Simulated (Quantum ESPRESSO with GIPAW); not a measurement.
# Ca(BH4)2: reducing one 43Ca shielding tensor by hand

A GIPAW calculation (PBEsol, plane-wave PAW, Quantum ESPRESSO with GIPAW in a patched development version; no macroscopic shape term) gives this shielding tensor, in ppm and Cartesian axes, for one Ca site of Ca(BH4)2 (atom 1; CaH10; site symmetry 2/m):

```
   1117.78       17.66        0.00
     -1.91     1045.67        0.00
      0.00        0.00     1052.49
```

The cell is the P4_2/m form of a database entry, atoms relaxed, static and at 0 K.

**Task.** Find the isotropic shielding, the principal values, span and skew, and the reduced anisotropy and asymmetry.

1. The isotropic value is a third of the trace: (1117.78 + 1045.67 + 1052.49) / 3 = 1072.0 ppm.

2. Line positions depend to first order on the symmetric part alone, (σ + σᵀ)/2. The antisymmetric part, at most 9.8 ppm here, drops out. Less the isotropic value, the symmetric part is

```
     45.80        7.88        0.00
      7.88      -26.31        0.00
      0.00        0.00      -19.49
```

3. For this traceless matrix D, let p = tr(D²)/6 = 549.0 and q = det(D)/2 = 12347. With φ = arccos(q / p^(3/2)) / 3 = 5.42°, the eigenvalues are 2√p cos(φ + 120°·m): 46.6, -19.5 and -27.2. So σ11 = 1044.8, σ22 = 1052.5 and σ33 = 1118.6 ppm.

4. Span Ω = σ33 − σ11 = 73.8 ppm. Skew κ = 3(σ_iso − σ22)/Ω = 0.79.

5. In the Haeberlen order, zz is the value farthest from σ_iso (1118.6), yy the nearest (1052.5). The reduced anisotropy is σ_zz − σ_iso = 46.6 ppm and η = (σ_yy − σ_xx)/(σ_zz − σ_iso) = 0.16.

6. From the shielding alone, a static powder pattern of a rigid site is 73.8 ppm wide, with its peak 66.1 ppm from the most shielded edge; the quadrupolar coupling of this nucleus reshapes it and can swamp it.

Wall times in the study that this comes from, which may hold more runs than are used here (PBEsol, CaB2H8, 22 atoms, k-mesh 3×3×4, cutoff 55 Ry), all on 4 MPI ranks of Arm Neoverse V1, shared host:

| program | run | wall time |
| --- | --- | --- |
| Quantum ESPRESSO's pw.x | SCF | 41 s |
| Quantum ESPRESSO's gipaw.x | NMR shieldings | 4.6 min |

Each time is that of one step. Some steps read the files of earlier runs, which need not all be listed here.

[Banner, clock, file and message-heading lines were taken out of the pw.x and gipaw.x logs.]

[Logs are printed without paths, hosts, clocks, repeated set-up lines and the standing remarks that a program may print on its own settings, such as how far it seeks lower states.]

[Hosts, paths, dates, database ids (printed as entryN), source tags and the programs' standing remarks are cut or masked in the printed files.]

[This study's Quantum ESPRESSO runs used a patched development version (8.0dev).]
